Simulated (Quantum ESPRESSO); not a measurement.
# InP: band edges against volume, part 2 of 3

How do the gap and the masses of InP follow its volume? The cell was relaxed beforehand at this level; its volume lies 0.1 % under that of the starting entry.

Quantum ESPRESSO 7.5; DFT PBEsol, scalar-relativistic, plane waves, GBRV ultrasoft pseudopotentials.

So far, gap (eV): step 4 (band edges, V/V0 = 1) 0.596; step 6 (cell volume -2.0 %) 0.702; step 8 (cell volume +2.0 %) 0.491.

The database entry behind the starting cell differs from later determinations by our own check (0.1 to 0.3 % short, probably kX units), so it need not match the best structure at ambient conditions.

## 10. Band edges, V/V0 = 0.96

The input, bands.in:

```
&control
  verbosity = 'high'
   calculation = 'bands'
   prefix = 'x'
   outdir = './tmp'
   pseudo_dir = './pseudo'
/
&system
  nbnd = 17
   ibrav = 0
   nat = 2
   ntyp = 2
   ecutwfc = 40.0
   ecutrho = 240.0
   occupations = 'smearing'
   smearing = 'gaussian'
   degauss = 0.001
/
&electrons
  diago_full_acc = .true.
  diago_thr_init = 1.0d-9
   conv_thr = 1.0d-10
   mixing_beta = 0.7
   electron_maxstep = 100
/
ATOMIC_SPECIES
 In    114.8180  In.upf
 P      30.9738  P.upf
CELL_PARAMETERS angstrom
     0.000000000    2.889956137    2.889956137
     2.889956137    0.000000000    2.889956137
     2.889956137    2.889956137    0.000000000
ATOMIC_POSITIONS crystal
 In     0.000000000   0.000000000   0.000000000
 P      0.750000000   0.750000000   0.750000000
K_POINTS crystal
 106
   0.000000000  0.000000000  0.000000000 1
   0.000000000  0.003679606  0.003679606 1
   0.003679606  0.000000000  0.003679606 1
   0.003679606  0.003679606  0.000000000 1
   0.002601875  0.002601875  0.005203749 1
  -0.002601875  0.002601875  0.000000000 1
   0.002601875  0.005203749  0.002601875 1
  -0.002601875  0.000000000  0.002601875 1
      [... 98 more points cut here ...]
```

On the command line:

```sh
> OMP_NUM_THREADS=1 mpirun -n 4 pw.x -nk 4 -in bands.in > bands.out
```

Output:

```text
[banner, memory and clock lines left out]
Program PWSCF v.7.5

     Atomic positions and unit cell read from directory:
     ./tmp/x.save/

     Message from routine setup:
     using ibrav=0 with symmetry is DISCOURAGED, use correct ibrav instead

     G-vector sticks info

     bravais-lattice index     =            0
     lattice parameter (alat)  =       7.7233  a.u.
     unit-cell volume          =     325.7619 (a.u.)^3
     number of atoms/cell      =            2
     number of atomic types    =            2
     number of electrons       =        18.00
[...]
k = 0.0052-0.0000 0.0000 (  1411 PWs)   bands (ev):

    -6.8250  -6.8249  -6.8249  -6.6484  -6.6484  -4.4231   7.4319   7.4352
[...]
18.5503

          k =-0.0000 0.0052 0.0000 (  1411 PWs)   bands (ev):

[...]
18.5502

          k = 0.0000-0.0000 0.0052 (  1411 PWs)   bands (ev):

[...]
18.5502

     [... levels at further points cut ...]
          k = 0.0113-0.0113-0.0113 (  1411 PWs)   bands (ev):

    -6.8254  -6.8248  -6.8248  -6.6484  -6.6484  -4.4202   7.3749   7.4321
     7.4321   8.2972  11.4260  11.4314  11.4314  15.9825  16.8739  16.8739
    18.5316

     XML data file, pseudopotentials, collected wavefunctions
```

It took 7.5 s on 4 MPI ranks of Arm Neoverse V2, shared host; peak memory 0.17 GiB; 29 s of CPU time.

Principal masses from central differences at 0.008 and 0.03 1/Å; none where several bands meet, where no mass tensor could be fitted or where the gap at the point is too small for a parabola; 0.04 and 0.08 1/Å away from Γ, extrapolated to zero step, since the plane-wave count jumps with k. Band extrema:

| band | point | k1 | k2 | k3 | valleys in the zone | degeneracy | E - E_VBM (eV) | direct gap there (eV) | m1 (m_e) | m2 (m_e) | m3 (m_e) | DOS mass of one valley (m_e) | conductivity mass (m_e) | non-parabolicity (1/eV) |
| --- | --- | --- | --- | --- | --- | --- | --- | --- | --- | --- | --- | --- | --- | --- |
| conduction | Γ | 0 | 0 | 0 | 1 | 1 | 0.8104 | 0.8104 | 0.0627 | 0.0627 | 0.0627 | 0.0627 | 0.0627 | 1.3 |
| valence | Γ | 0 | 0 | 0 | 1 | 3 | 0 | 0.8104 | - | - | - | - | - | - |

The gap is 0.810 eV, +214 meV against the first member of the series.

## 11. Cell, V/V0 = 1.04

The cell differs from the one that the last finished run ended in (a 4.087 → 4.198 Å, b 4.087 → 4.198 Å, c 4.087 → 4.198 Å).

The input, scf.in:

```
&control
   calculation = 'scf'
   prefix = 'x'
   outdir = './tmp'
   pseudo_dir = './pseudo'
   tprnfor = .true.
   tstress = .true.
/
&system
   ibrav = 0
   nat = 2
   ntyp = 2
   ecutwfc = 40.0
   ecutrho = 240.0
   occupations = 'smearing'
   smearing = 'gaussian'
   degauss = 0.001
/
&electrons
   conv_thr = 1.0d-10
   mixing_beta = 0.7
   electron_maxstep = 100
/
ATOMIC_SPECIES
 In    114.8180  In.upf
 P      30.9738  P.upf
CELL_PARAMETERS angstrom
     0.000000000    2.968100622    2.968100622
     2.968100622    0.000000000    2.968100622
     2.968100622    2.968100622    0.000000000
ATOMIC_POSITIONS crystal
 In     0.000000000   0.000000000   0.000000000
 P      0.750000000   0.750000000   0.750000000
K_POINTS automatic
 8 8 8 0 0 0
```

On the command line:

```sh
> OMP_NUM_THREADS=1 mpirun -n 4 pw.x -nk 4 -in scf.in > scf.out
```

Output:

```text
[banner, memory and clock lines left out]
Program PWSCF v.7.5

     Message from routine setup:
     using ibrav=0 with symmetry is DISCOURAGED, use correct ibrav instead

     G-vector sticks info

     bravais-lattice index     =            0
     lattice parameter (alat)  =       7.9322  a.u.
     unit-cell volume          =     352.9088 (a.u.)^3
     number of atoms/cell      =            2
     number of atomic types    =            2
[...]
Total force =     0.000000     Total SCF correction =     0.000000

     Computing stress (Cartesian axis) and pressure

          total   stress  (Ry/bohr**3)                   (kbar)     P=      -24.68
  -0.00016780  -0.00000000   0.00000000          -24.68       -0.00        0.00
   0.00000000  -0.00016780   0.00000000            0.00      -24.68        0.00
   0.00000000   0.00000000  -0.00016780            0.00        0.00      -24.68

     XML data file, charge density, pseudopotentials, collected wavefunctions
[key lines of the parts left out:]
!    total energy              =    -148.69277026 Ry
the Fermi energy is     6.5088 ev
convergence has been achieved in  10 iterations
```

Run time: 3.9 s. Hardware: 4 MPI ranks; peak memory 0.17 GiB.

The pressure is -2.47 GPa.

The run ends at a pressure of -2.47 GPa.

## 12. Band edges, V/V0 = 1.04

The input, bands.in:

```
&control
  verbosity = 'high'
   calculation = 'bands'
   prefix = 'x'
   outdir = './tmp'
   pseudo_dir = './pseudo'
/
&system
  nbnd = 17
   ibrav = 0
   nat = 2
   ntyp = 2
   ecutwfc = 40.0
   ecutrho = 240.0
   occupations = 'smearing'
   smearing = 'gaussian'
   degauss = 0.001
/
&electrons
  diago_full_acc = .true.
  diago_thr_init = 1.0d-9
   conv_thr = 1.0d-10
   mixing_beta = 0.7
   electron_maxstep = 100
/
ATOMIC_SPECIES
 In    114.8180  In.upf
 P      30.9738  P.upf
CELL_PARAMETERS angstrom
     0.000000000    2.968100622    2.968100622
     2.968100622    0.000000000    2.968100622
     2.968100622    2.968100622    0.000000000
ATOMIC_POSITIONS crystal
 In     0.000000000   0.000000000   0.000000000
 P      0.750000000   0.750000000   0.750000000
K_POINTS crystal
 106
   0.000000000  0.000000000  0.000000000 1
   0.000000000  0.003779103  0.003779103 1
   0.003779103  0.000000000  0.003779103 1
   0.003779103  0.003779103  0.000000000 1
   0.002672229  0.002672229  0.005344459 1
  -0.002672229  0.002672229  0.000000000 1
   0.002672229  0.005344459  0.002672229 1
  -0.002672229  0.000000000  0.002672229 1
      [... 98 more points cut here ...]
```

On the command line:

```sh
> OMP_NUM_THREADS=1 mpirun -n 4 pw.x -nk 4 -in bands.in > bands.out
```

Output:

```text
[banner, memory and clock lines left out]
Program PWSCF v.7.5

     Atomic positions and unit cell read from directory:
     ./tmp/x.save/

     Message from routine setup:
     using ibrav=0 with symmetry is DISCOURAGED, use correct ibrav instead

     G-vector sticks info

     bravais-lattice index     =            0
     lattice parameter (alat)  =       7.9322  a.u.
     unit-cell volume          =     352.9088 (a.u.)^3
     number of atoms/cell      =            2
     number of atomic types    =            2
     number of electrons       =        18.00
[...]
k = 0.0053 0.0000-0.0000 (  1459 PWs)   bands (ev):

    -7.6740  -7.6740  -7.6740  -7.5383  -7.5383  -4.8871   6.4070   6.4140
[...]
17.3558

          k = 0.0000 0.0053-0.0000 (  1459 PWs)   bands (ev):

[...]
17.3558

          k =-0.0000 0.0000 0.0053 (  1459 PWs)   bands (ev):

[...]
17.3558

     [... levels at further points cut ...]
          k = 0.0116-0.0116-0.0116 (  1462 PWs)   bands (ev):

    -7.6743  -7.6739  -7.6739  -7.5383  -7.5383  -4.8844   6.3189   6.4111
     6.4111   6.8898  10.4121  10.4182  10.4182  14.5918  15.7274  15.7274
    17.3368

     XML data file, pseudopotentials, collected wavefunctions
```

Elapsed: 8 s, on 4 MPI ranks; peak memory 0.17 GiB.

Principal masses from central differences at 0.008 and 0.03 1/Å; none where several bands meet, where no mass tensor could be fitted or where the gap at the point is too small for a parabola; 0.04 and 0.08 1/Å away from Γ, extrapolated to zero step, since the plane-wave count jumps with k. Band extrema:

| band | point | k1 | k2 | k3 | valleys in the zone | degeneracy | E - E_VBM (eV) | direct gap there (eV) | m1 (m_e) | m2 (m_e) | m3 (m_e) | DOS mass of one valley (m_e) | conductivity mass (m_e) | non-parabolicity (1/eV) |
| --- | --- | --- | --- | --- | --- | --- | --- | --- | --- | --- | --- | --- | --- | --- |
| conduction | Γ | 0 | 0 | 0 | 1 | 1 | 0.3884 | 0.3884 | 0.0322 | 0.0322 | 0.0322 | 0.0322 | 0.0322 | 2.5 |
| valence | Γ | 0 | 0 | 0 | 1 | 3 | 0 | 0.3884 | - | - | - | - | - | - |

The gap is 0.388 eV, -208 meV against the first member of the series.

## 13. Cell, V/V0 = 0.94

The cell differs from the one that the last finished run ended in (a 4.198 → 4.058 Å, b 4.198 → 4.058 Å, c 4.198 → 4.058 Å).

Changes to scf.in since step 11:

```diff
@@ -27,5 +27,5 @@
 CELL_PARAMETERS angstrom
-     0.000000000    2.968100622    2.968100622
-     2.968100622    0.000000000    2.968100622
-     2.968100622    2.968100622    0.000000000
+     0.000000000    2.869745992    2.869745992
+     2.869745992    0.000000000    2.869745992
+     2.869745992    2.869745992    0.000000000
 ATOMIC_POSITIONS crystal
```

On the command line:

```sh
> OMP_NUM_THREADS=1 mpirun -n 4 pw.x -nk 4 -in scf.in > scf.out
```

Output:

```text
[banner, memory and clock lines left out]
Program PWSCF v.7.5

     Message from routine setup:
     using ibrav=0 with symmetry is DISCOURAGED, use correct ibrav instead

     G-vector sticks info

     bravais-lattice index     =            0
     lattice parameter (alat)  =       7.6693  a.u.
     unit-cell volume          =     318.9752 (a.u.)^3
     number of atoms/cell      =            2
     number of atomic types    =            2
[...]
Total force =     0.000000     Total SCF correction =     0.000000

     Computing stress (Cartesian axis) and pressure

          total   stress  (Ry/bohr**3)                   (kbar)     P=       49.09
   0.00033374   0.00000000   0.00000000           49.09        0.00        0.00
   0.00000000   0.00033374  -0.00000000            0.00       49.09       -0.00
   0.00000000   0.00000000   0.00033374            0.00        0.00       49.09

     XML data file, charge density, pseudopotentials, collected wavefunctions
[key lines of the parts left out:]
!    total energy              =    -148.68935146 Ry
the Fermi energy is     8.4907 ev
convergence has been achieved in   9 iterations
```

Wall time 3.4 s (4 MPI ranks); peak memory 0.17 GiB; 13 s of CPU time.

The pressure is 4.91 GPa.

The run ends at a pressure of 4.91 GPa.

## 14. Band edges, V/V0 = 0.94

The input, bands.in:

```
&control
  verbosity = 'high'
   calculation = 'bands'
   prefix = 'x'
   outdir = './tmp'
   pseudo_dir = './pseudo'
/
&system
  nbnd = 17
   ibrav = 0
   nat = 2
   ntyp = 2
   ecutwfc = 40.0
   ecutrho = 240.0
   occupations = 'smearing'
   smearing = 'gaussian'
   degauss = 0.001
/
&electrons
  diago_full_acc = .true.
  diago_thr_init = 1.0d-9
   conv_thr = 1.0d-10
   mixing_beta = 0.7
   electron_maxstep = 100
/
ATOMIC_SPECIES
 In    114.8180  In.upf
 P      30.9738  P.upf
CELL_PARAMETERS angstrom
     0.000000000    2.869745992    2.869745992
     2.869745992    0.000000000    2.869745992
     2.869745992    2.869745992    0.000000000
ATOMIC_POSITIONS crystal
 In     0.000000000   0.000000000   0.000000000
 P      0.750000000   0.750000000   0.750000000
K_POINTS crystal
 106
   0.000000000  0.000000000  0.000000000 1
   0.000000000  0.003653874  0.003653874 1
   0.003653874  0.000000000  0.003653874 1
   0.003653874  0.003653874  0.000000000 1
   0.002583679  0.002583679  0.005167358 1
  -0.002583679  0.002583679  0.000000000 1
   0.002583679  0.005167358  0.002583679 1
  -0.002583679  0.000000000  0.002583679 1
      [... 98 more points cut here ...]
```

On the command line:

```sh
> OMP_NUM_THREADS=1 mpirun -n 4 pw.x -nk 4 -in bands.in > bands.out
```

Output:

```text
[banner, memory and clock lines left out]
Program PWSCF v.7.5

     Atomic positions and unit cell read from directory:
     ./tmp/x.save/

     Message from routine setup:
     using ibrav=0 with symmetry is DISCOURAGED, use correct ibrav instead

     G-vector sticks info

     bravais-lattice index     =            0
     lattice parameter (alat)  =       7.6693  a.u.
     unit-cell volume          =     318.9752 (a.u.)^3
     number of atoms/cell      =            2
     number of atomic types    =            2
     number of electrons       =        18.00
[...]
k = 0.0052-0.0000 0.0000 (  1363 PWs)   bands (ev):

    -6.5951  -6.5951  -6.5951  -6.4059  -6.4059  -4.2959   7.7172   7.7201
[...]
18.8777

          k =-0.0000 0.0052 0.0000 (  1363 PWs)   bands (ev):

[...]
18.8777

          k = 0.0000-0.0000 0.0052 (  1363 PWs)   bands (ev):

[...]
18.8777

     [... levels at further points cut ...]
          k = 0.0112-0.0112-0.0112 (  1363 PWs)   bands (ev):

    -6.5955  -6.5949  -6.5949  -6.4059  -6.4059  -4.2928   7.6644   7.7168
     7.7168   8.6864  11.7042  11.7094  11.7094  16.3677  17.1900  17.1900
    18.8592

     XML data file, pseudopotentials, collected wavefunctions
```

The job ended after 7.5 s (4 MPI ranks; peak memory 0.17 GiB).

Principal masses from central differences at 0.008 and 0.03 1/Å; none where several bands meet, where no mass tensor could be fitted or where the gap at the point is too small for a parabola; 0.04 and 0.08 1/Å away from Γ, extrapolated to zero step, since the plane-wave count jumps with k. Band extrema:

```
      band  point  k1  k2  k3  valleys in the zone  degeneracy  E - E_VBM (eV)  direct gap there (eV)  m1 (m_e)  m2 (m_e)  m3 (m_e)  DOS mass of one valley (m_e)  conductivity mass (m_e)  non-parabolicity (1/eV)
conduction      Γ   0   0   0                    1           1          0.9197                 0.9197    0.0702    0.0702    0.0702                        0.0702                   0.0702                      1.2
   valence      Γ   0   0   0                    1           3               0                 0.9197         -         -         -                             -                        -                        -
```

The gap is 0.920 eV, +324 meV against the first member of the series.

## 15. Cell, V/V0 = 1.06

The cell differs from the one that the last finished run ended in (a 4.058 → 4.224 Å, b 4.058 → 4.224 Å, c 4.058 → 4.224 Å).

Changes to scf.in since step 13:

```diff
@@ -27,5 +27,5 @@
 CELL_PARAMETERS angstrom
-     0.000000000    2.869745992    2.869745992
-     2.869745992    0.000000000    2.869745992
-     2.869745992    2.869745992    0.000000000
+     0.000000000    2.987006231    2.987006231
+     2.987006231    0.000000000    2.987006231
+     2.987006231    2.987006231    0.000000000
 ATOMIC_POSITIONS crystal
```

On the command line:

```sh
> OMP_NUM_THREADS=1 mpirun -n 4 pw.x -nk 4 -in scf.in > scf.out
```

Output:

```text
[banner, memory and clock lines left out]
Program PWSCF v.7.5

     Message from routine setup:
     using ibrav=0 with symmetry is DISCOURAGED, use correct ibrav instead

     G-vector sticks info

     bravais-lattice index     =            0
     lattice parameter (alat)  =       7.9827  a.u.
     unit-cell volume          =     359.6955 (a.u.)^3
     number of atoms/cell      =            2
     number of atomic types    =            2
[...]
Total force =     0.000000     Total SCF correction =     0.000000

     Computing stress (Cartesian axis) and pressure

          total   stress  (Ry/bohr**3)                   (kbar)     P=      -35.09
  -0.00023852  -0.00000000  -0.00000000          -35.09       -0.00       -0.00
  -0.00000000  -0.00023852   0.00000000           -0.00      -35.09        0.00
  -0.00000000   0.00000000  -0.00023852           -0.00        0.00      -35.09

     XML data file, charge density, pseudopotentials, collected wavefunctions
[key lines of the parts left out:]
!    total energy              =    -148.69165882 Ry
the Fermi energy is     6.4042 ev
convergence has been achieved in  10 iterations
```

Elapsed: 5.3 s, on 4 MPI ranks; peak memory 0.17 GiB.

The pressure is -3.51 GPa.

The run ends at a pressure of -3.51 GPa.

## 16. Band edges, V/V0 = 1.06

The input, bands.in:

```
&control
  verbosity = 'high'
   calculation = 'bands'
   prefix = 'x'
   outdir = './tmp'
   pseudo_dir = './pseudo'
/
&system
  nbnd = 17
   ibrav = 0
   nat = 2
   ntyp = 2
   ecutwfc = 40.0
   ecutrho = 240.0
   occupations = 'smearing'
   smearing = 'gaussian'
   degauss = 0.001
/
&electrons
  diago_full_acc = .true.
  diago_thr_init = 1.0d-9
   conv_thr = 1.0d-10
   mixing_beta = 0.7
   electron_maxstep = 100
/
ATOMIC_SPECIES
 In    114.8180  In.upf
 P      30.9738  P.upf
CELL_PARAMETERS angstrom
     0.000000000    2.987006231    2.987006231
     2.987006231    0.000000000    2.987006231
     2.987006231    2.987006231    0.000000000
ATOMIC_POSITIONS crystal
 In     0.000000000   0.000000000   0.000000000
 P      0.750000000   0.750000000   0.750000000
K_POINTS crystal
 106
   0.000000000  0.000000000  0.000000000 1
   0.000000000  0.003803174  0.003803174 1
   0.003803174  0.000000000  0.003803174 1
   0.003803174  0.003803174  0.000000000 1
   0.002689250  0.002689250  0.005378501 1
  -0.002689250  0.002689250  0.000000000 1
   0.002689250  0.005378501  0.002689250 1
  -0.002689250  0.000000000  0.002689250 1
      [... 98 more points cut here ...]
```

On the command line:

```sh
> OMP_NUM_THREADS=1 mpirun -n 4 pw.x -nk 4 -in bands.in > bands.out
```

Output:

```text
[banner, memory and clock lines left out]
Program PWSCF v.7.5

     Atomic positions and unit cell read from directory:
     ./tmp/x.save/

     Message from routine setup:
     using ibrav=0 with symmetry is DISCOURAGED, use correct ibrav instead

     G-vector sticks info

     bravais-lattice index     =            0
     lattice parameter (alat)  =       7.9827  a.u.
     unit-cell volume          =     359.6955 (a.u.)^3
     number of atoms/cell      =            2
     number of atomic types    =            2
     number of electrons       =        18.00
[...]
k = 0.0054-0.0000 0.0000 (  1471 PWs)   bands (ev):

    -7.8705  -7.8705  -7.8705  -7.7431  -7.7431  -4.9932   6.1753   6.1847
[...]
17.0830

          k =-0.0000 0.0054 0.0000 (  1471 PWs)   bands (ev):

[...]
17.0830

          k = 0.0000-0.0000 0.0054 (  1471 PWs)   bands (ev):

[...]
17.0830

     [... levels at further points cut ...]
          k = 0.0116-0.0116-0.0116 (  1471 PWs)   bands (ev):

    -7.8708  -7.8704  -7.8704  -7.7431  -7.7431  -4.9905   6.0729   6.1819
     6.1819   6.5763  10.1808  10.1870  10.1870  14.2779  15.4668  15.4668
    17.0640

     XML data file, pseudopotentials, collected wavefunctions
```

Elapsed: 12 s, on 4 MPI ranks; peak memory 0.17 GiB; 47 s of CPU time.

Principal masses from central differences at 0.008 and 0.03 1/Å; none where several bands meet, where no mass tensor could be fitted or where the gap at the point is too small for a parabola; 0.04 and 0.08 1/Å away from Γ, extrapolated to zero step, since the plane-wave count jumps with k. Band extrema:

```csv
band,point,k1,k2,k3,valleys in the zone,degeneracy,E - E_VBM (eV),direct gap there (eV),m1 (m_e),m2 (m_e),m3 (m_e),DOS mass of one valley (m_e),conductivity mass (m_e),non-parabolicity (1/eV)
conduction,Γ,0,0,0,1,1,0.2873,0.2873,0.0246,0.0246,0.0246,0.0246,0.0246,3.2
valence,Γ,0,0,0,1,3,0,0.2873,-,-,-,-,-,-
```

The gap is 0.287 eV, -309 meV against the first member of the series.

## 17. Cell, V/V0 = 0.91

The cell differs from the one that the last finished run ended in (a 4.224 → 4.015 Å, b 4.224 → 4.015 Å, c 4.224 → 4.015 Å).

Changes to scf.in since step 15:

```diff
@@ -27,5 +27,5 @@
 CELL_PARAMETERS angstrom
-     0.000000000    2.987006231    2.987006231
-     2.987006231    0.000000000    2.987006231
-     2.987006231    2.987006231    0.000000000
+     0.000000000    2.838886117    2.838886117
+     2.838886117    0.000000000    2.838886117
+     2.838886117    2.838886117    0.000000000
 ATOMIC_POSITIONS crystal
```

On the command line:

```sh
> OMP_NUM_THREADS=1 mpirun -n 4 pw.x -nk 4 -in scf.in > scf.out
```

Output:

```text
[banner, memory and clock lines left out]
Program PWSCF v.7.5

     Message from routine setup:
     using ibrav=0 with symmetry is DISCOURAGED, use correct ibrav instead

     G-vector sticks info

     bravais-lattice index     =            0
     lattice parameter (alat)  =       7.5869  a.u.
     unit-cell volume          =     308.7952 (a.u.)^3
     number of atoms/cell      =            2
     number of atomic types    =            2
[...]
Total force =     0.000000     Total SCF correction =     0.000000

     Computing stress (Cartesian axis) and pressure

          total   stress  (Ry/bohr**3)                   (kbar)     P=       80.56
   0.00054766  -0.00000000   0.00000000           80.56       -0.00        0.00
  -0.00000000   0.00054766   0.00000000           -0.00       80.56        0.00
  -0.00000000   0.00000000   0.00054766           -0.00        0.00       80.56

     XML data file, charge density, pseudopotentials, collected wavefunctions
[key lines of the parts left out:]
!    total energy              =    -148.68443703 Ry
the Fermi energy is     9.0295 ev
convergence has been achieved in   9 iterations
```

Wall time 3.4 s (4 MPI ranks); peak memory 0.17 GiB.

The pressure is 8.06 GPa.

The run ends at a pressure of 8.06 GPa.

(Continued in part 3 of 3.)

[Launcher and loader lines and one remark on files are left out of these logs.]

[Logs are printed without paths, hosts, clocks, repeated set-up lines and the standing remarks that a program may print on its own settings, such as how far it seeks lower states.]

[Hosts, paths, dates, database ids (printed as entryN), source tags and the programs' standing remarks are cut or masked in the printed files.]
